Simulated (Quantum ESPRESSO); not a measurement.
# Core-hole calculation of the Mg K edge in Sr2MgReO6 (I4/m), part 2 of 3

Aim: the near-edge shape at the Mg K edge of Sr2MgReO6 (I4/m), and what the core hole does to it.

Quantum ESPRESSO 7.5; X-ray absorption near-edge structure, plane-wave PAW LDA, one-electron final states by a Lanczos continued fraction.

So far. Step 2 (Ground state of the crystal): The mesh shows no gap, so the system is treated as a metal and the core electron is put at the Fermi level (neutral cell). Step 3 (Spectrum without a core hole, Mg atom 4): Main maxima below 24 eV (height): 4.8 eV (0.57), 12.3 eV (3.38), 16.3 eV (1.68) and 21.6 eV (1.21). A K edge sees empty p states on the absorber.

## (6) The atom with a core hole

Level of this step: all-electron atom with a core hole and its PAW potential, LDA, scalar-relativistic (Quantum ESPRESSO).

The final state has one core electron fewer, so a PAW data set is made for an atom with that hole.

Mg.lda-nx-kjpaw-1sch.ld1.in reads:

```
&input
   title='Mg', zed=12., rel=1, iswitch=3, dft='PZ',
   config='1s1 2s2 2p6 3s2 3p1 3d-1'
/
&inputp
   file_pseudopw='Mg.lda-nx-kjpaw-1sch.UPF', author='',
   lpaw=.true.,
   pseudotype=3,
   lloc=-1,
   rcloc=2.0,
   which_augfun='PSQ',
   rmatch_augfun_nc=.true.,
   nlcc=.true.,
   new_core_ps=.true.,
   rcore=1.6,
   tm=.true.,
   zval=3,
   lgipaw_reconstruction=.true., use_paw_as_gipaw=.true.
/
6
3S  1  0  2.00  0.00  1.80  2.10  0.0
3S  1  0  0.00  4.00  1.80  2.10  0.0
3P  2  1  1.00  0.00  1.80  2.10  0.0
3P  2  1  0.00  3.00  1.80  2.10  0.0
3D  3  2  0.00  0.10  1.80  2.10  0.0
3D  3  2  0.00  1.00  1.80  2.10  0.0
```

On the command line:

```bash
$ ld1.x < Mg.lda-nx-kjpaw-1sch.ld1.in > Mg.lda-nx-kjpaw-1sch.ld1.out
```

Output:

```text
     [... banner and references ...]
PAW data will be used for GIPAW calculation
     --------------------------- All-electron run ----------------------------

     Mg
     scalar relativistic calculation

     atomic number is 12.00
     dft =PZ   lsd =0 sic =0 latt =0  beta=0.20 tr2=1.0E-14
     Exchange-correlation= PZ
                           (   1   1   0   0   0   0   0)
     mesh =1129 r(mesh) = 100.99726 a.u. xmin = -7.00 dx = 0.01250
     1 Ry =  13.60569312 eV, c = 137.03599908

     n l     nl                  e(Ry)          e(Ha)          e(eV)
     1 0     1S 1( 1.00)      -100.7270       -50.3635     -1370.4605
     2 0     2S 1( 2.00)        -7.4522        -3.7261      -101.3926
     2 1     2P 1( 6.00)        -5.1871        -2.5936       -70.5742
[...]
final scf error:  1.9E-15 reached in  23 iterations

     Etot =    -302.629856 Ry,    -151.314928 Ha,   -4117.488951 eV

     Ekin =     302.305314 Ry,     151.152657 Ha,    4113.073327 eV
     Encl =    -742.179174 Ry,    -371.089587 Ha,  -10097.862082 eV
     Eh   =     162.658346 Ry,      81.329173 Ha,    2213.079545 eV
     Exc  =     -25.414342 Ry,     -12.707171 Ha,    -345.779742 eV

     normalization and overlap integrals

     s(1S/1S) =  1.000000  <r> =   0.1280  <r2> =    0.0220  r(max) =   0.0844
     s(1S/2S) = -0.000594
     s(1S/3S) = -0.000155
     s(2S/2S) =  1.000000  <r> =   0.6526  <r2> =    0.5107  r(max) =   0.5169
     s(2S/3S) = -0.000078
     s(2P/2P) =  1.000000  <r> =   0.6063  <r2> =    0.4669  r(max) =   0.4285
     s(2P/3P) = -0.000051
     s(3S/3S) =  1.000000  <r> =   2.5986  <r2> =    7.8973  r(max) =   2.1225
     s(3P/3P) =  1.000000  <r> =   3.3927  <r2> =   13.8530  r(max) =   2.6250

[...]
final scf error:  1.9E-15 reached in  23 iterations

     Etot =    -302.629856 Ry,    -151.314928 Ha,   -4117.488951 eV

     Ekin =     302.305314 Ry,     151.152657 Ha,    4113.073327 eV
     Encl =    -742.179174 Ry,    -371.089587 Ha,  -10097.862082 eV
     Eh   =     162.658346 Ry,      81.329173 Ha,    2213.079545 eV
     Exc  =     -25.414342 Ry,     -12.707171 Ha,    -345.779742 eV

     normalization and overlap integrals

     s(1S/1S) =  1.000000  <r> =   0.1280  <r2> =    0.0220  r(max) =   0.0844
     s(1S/2S) = -0.000594
     s(1S/3S) = -0.000155
     s(2S/2S) =  1.000000  <r> =   0.6526  <r2> =    0.5107  r(max) =   0.5169
     s(2S/3S) = -0.000078
     s(2P/2P) =  1.000000  <r> =   0.6063  <r2> =    0.4669  r(max) =   0.4285
     s(2P/3P) = -0.000051
     s(3S/3S) =  1.000000  <r> =   2.5986  <r2> =    7.8973  r(max) =   2.1225
     s(3P/3P) =  1.000000  <r> =   3.3927  <r2> =   13.8530  r(max) =   2.6250

     ------------------------ End of All-electron run ------------------------

     ---------------------- Testing the pseudopotential ----------------------

     Mg
     scalar relativistic calculation

     atomic number is 12.00   valence charge is  3.00
     dft = SLA  PZ   NOGX NOGC   lsd =0 sic =0 latt =0  beta=0.20 tr2=1.0E-14
     mesh =1129 r(mesh) = 100.99726 xmin = -7.00 dx = 0.01250

     n l     nl             e AE (Ry)        e PS (Ry)    De AE-PS (Ry)
     1 0     3S   1( 2.00)       -0.55361       -0.55362        0.00000
     2 1     3P   1( 1.00)       -0.21348       -0.21348        0.00000

     eps = 1.3E-16  iter =  3

     Etot =    -302.629856 Ry,    -151.314928 Ha,   -4117.488951 eV
     Etotps =   -27.732647 Ry,     -13.866324 Ha,    -377.321890 eV

     Ekin =       5.645827 Ry,       2.822914 Ha,      76.815393 eV
     Encl =     -10.828363 Ry,      -5.414182 Ha,    -147.327387 eV
     Ehrt =       2.864230 Ry,       1.432115 Ha,      38.969836 eV
     Ecxc =     -25.414342 Ry,     -12.707171 Ha,    -345.779733 eV
     (Ecc =      -1.915968 Ry,      -0.957984 Ha,     -26.068078 eV)

     ---------------------- End of pseudopotential test ----------------------
```

Elapsed: 0.99 s, on 1 MPI rank of AMD EPYC 9R14 (Zen 4), shared host; peak memory 0.13 GiB.

Removing the core electron and adding it to the valence shell costs the free atom 1309.9 eV.

## (7) Cell with XCH, Mg atom 4

The holes are 5.6 Å apart. The excited electron is kept in the cell, where it fills the lowest empty states and screens the hole.

scf.in reads:

```
&control
   calculation='scf', prefix='x', pseudo_dir='../pp', outdir='tmp', tprnfor=.true.
/
&system
   ibrav=0, nat=10, ntyp=4, nbnd=45
   ecutwfc=51, ecutrho=360
   occupations='smearing', smearing='mv', degauss=0.015
/
&electrons
   conv_thr=1.0e-07, electron_maxstep=120
   mixing_beta=0.5
/
ATOMIC_SPECIES
Re 1.0 Re.lda-spn-kjpaw.UPF
Sr 1.0 Sr.lda-spn-kjpaw.UPF
Mg0 1.0 Mg.lda-nx-kjpaw-1sch.UPF
O 1.0 O.lda-n-kjpaw.UPF
CELL_PARAMETERS angstrom
  0.00000000 -5.62064200 0.00000000
  -5.62064200 0.00000000 0.00000000
  2.81032100 -2.81032100 -4.01809600
ATOMIC_POSITIONS crystal
Re   0.00000000 0.00000000 0.00000000
Sr   0.75000000 0.75000000 0.50000000
Sr   0.25000000 0.25000000 0.50000000
Mg0  0.50000000 0.50000000 0.00000000
O    0.79095650 0.27384350 0.00000000
O    0.20904350 0.72615650 0.00000000
O    0.72615650 0.79095650 0.00000000
O    0.27384350 0.20904350 0.00000000
O    0.75755600 0.24244400 0.48488800
O    0.24244400 0.75755600 0.51511200
K_POINTS automatic
6 6 6 0 0 0
```

On the command line:

```bash
$ OMP_NUM_THREADS=1 mpirun --oversubscribe --bind-to none -np 4 pw.x -nk 4 -in scf.in > scf.out
```

Output:

```text
     [... banner and references ...]
[banner, memory and clock lines left out]
using ibrav=0 with symmetry is DISCOURAGED, use correct ibrav instead

     G-vector sticks info

     bravais-lattice index     =            0
     lattice parameter (alat)  =      10.6215  a.u.
     unit-cell volume          =     856.6211 (a.u.)^3
     number of atoms/cell      =           10
     number of atomic types    =            4
     number of electrons       =        74.00
     number of Kohn-Sham states=           45
     kinetic-energy cutoff     =      51.0000  Ry
     charge density cutoff     =     360.0000  Ry
     scf convergence threshold =      1.0E-07
     mixing beta               =       0.5000
     number of iterations used =            8  plain     mixing
     Exchange-correlation= SLA  PZ   NOGX NOGC
                           (   1   1   0   0   0   0   0)

     celldm(1)=  10.621474  celldm(2)=   0.000000  celldm(3)=   0.000000
     celldm(4)=   0.000000  celldm(5)=   0.000000  celldm(6)=   0.000000

     crystal axes: (cart. coord. in units of alat)
               a(1) = (   0.000000  -1.000000   0.000000 )
               a(2) = (  -1.000000   0.000000   0.000000 )
               a(3) = (   0.500000  -0.500000  -0.714882 )

     reciprocal axes: (cart. coord. in units 2 pi/alat)
               b(1) = (  0.000000 -1.000000  0.699416 )
               b(2) = ( -1.000000 -0.000000 -0.699416 )
               b(3) = ( -0.000000 -0.000000 -1.398832 )

     PseudoPot. #1 for Re:     Pseudo is Projector augmented-wave + core cor, Zval = 15.0

     PseudoPot. #2 for Sr:     Pseudo is Projector augmented-wave + core cor, Zval = 10.0

[...]
iteration # 13     ecut=    51.00 Ry     beta= 0.50
     Davidson diagonalization with overlap
     ethr =  1.67E-10,  avg # of iterations =  5.2

     End of self-consistent calculation

          k = 0.0000-0.0000 0.0000 (  5209 PWs)   bands (ev):

   -70.7914 -32.6527 -32.6527 -32.6208 -23.6190 -23.5689  -8.6912  -7.7245
    -7.5290  -7.2903  -7.2903  -7.2338  -5.9014  -5.9014  -5.6640  -5.6561
    -5.6007  -5.6007   2.3134   4.3567   4.4170   4.6742   4.7373   4.7373
     5.1836   5.2063   5.2063   7.5328   7.6139   7.6139   8.0285   8.0601
     8.0601   8.3584   8.6154   8.6154  11.2339  11.2339  11.3031  13.6564
    14.0822  14.6948  15.3067  15.3230  15.3230

     [... bands of 35 further k-points ...]

     the Fermi energy is    11.5658 ev

!    total energy              =   -1555.50564332 Ry
     total all-electron energy =    -47271.352400 Ry
     estimated scf accuracy    <       0.00000002 Ry
     smearing contrib. (-TS)   =      -0.00280853 Ry
     internal energy E=F+TS    =   -1555.50283479 Ry

     The total energy is F=E-TS. E is the sum of the following terms:
     one-electron contribution =    -135.83377415 Ry
     hartree contribution      =     114.01926457 Ry
     xc contribution           =    -124.03867123 Ry
     ewald contribution        =    -364.04466081 Ry
     one-center paw contrib.   =   -1045.60499316 Ry

     convergence has been achieved in  13 iterations

     Forces acting on atoms (cartesian axes, Ry/au):

     atom    1 type  1   force =     0.00000000    0.00000000    0.00000000
     atom    2 type  2   force =     0.00000000   -0.00000000   -0.00000000
     atom    3 type  2   force =     0.00000000   -0.00000000    0.00000000
[...]
atom    9 type  4   force =     0.00000000   -0.00000000   -0.07219955
     atom   10 type  4   force =     0.00000000    0.00000000    0.07219955

     Total force =     0.185927     Total SCF correction =     0.000487

     XML data file, charge density, pseudopotentials, collected wavefunctions
```

Elapsed: 45 s, on 4 MPI ranks; peak memory 0.23 GiB.

Energy with the hole: -643159.514 eV, cores included.

(Continued in part 3 of 3.)

[Banner, clock and machine lines of the logs are left out without a mark of their own.]

[Logs are printed without paths, hosts, clocks, repeated set-up lines and the standing remarks that a program may print on its own settings, such as how far it seeks lower states.]

[Hosts, paths, dates, database ids (printed as entryN), source tags and the programs' standing remarks are cut or masked in the printed files.]

[Lists of maxima count a maximum above −3 eV only where it reaches 4 % of the highest in the window and stands out from its surroundings by 2 % of it (1.5 % where it reaches 55 %); shoulders and weaker maxima are passed over, and of the rest the first, up to two pre-edge ones and the few strongest are named.]
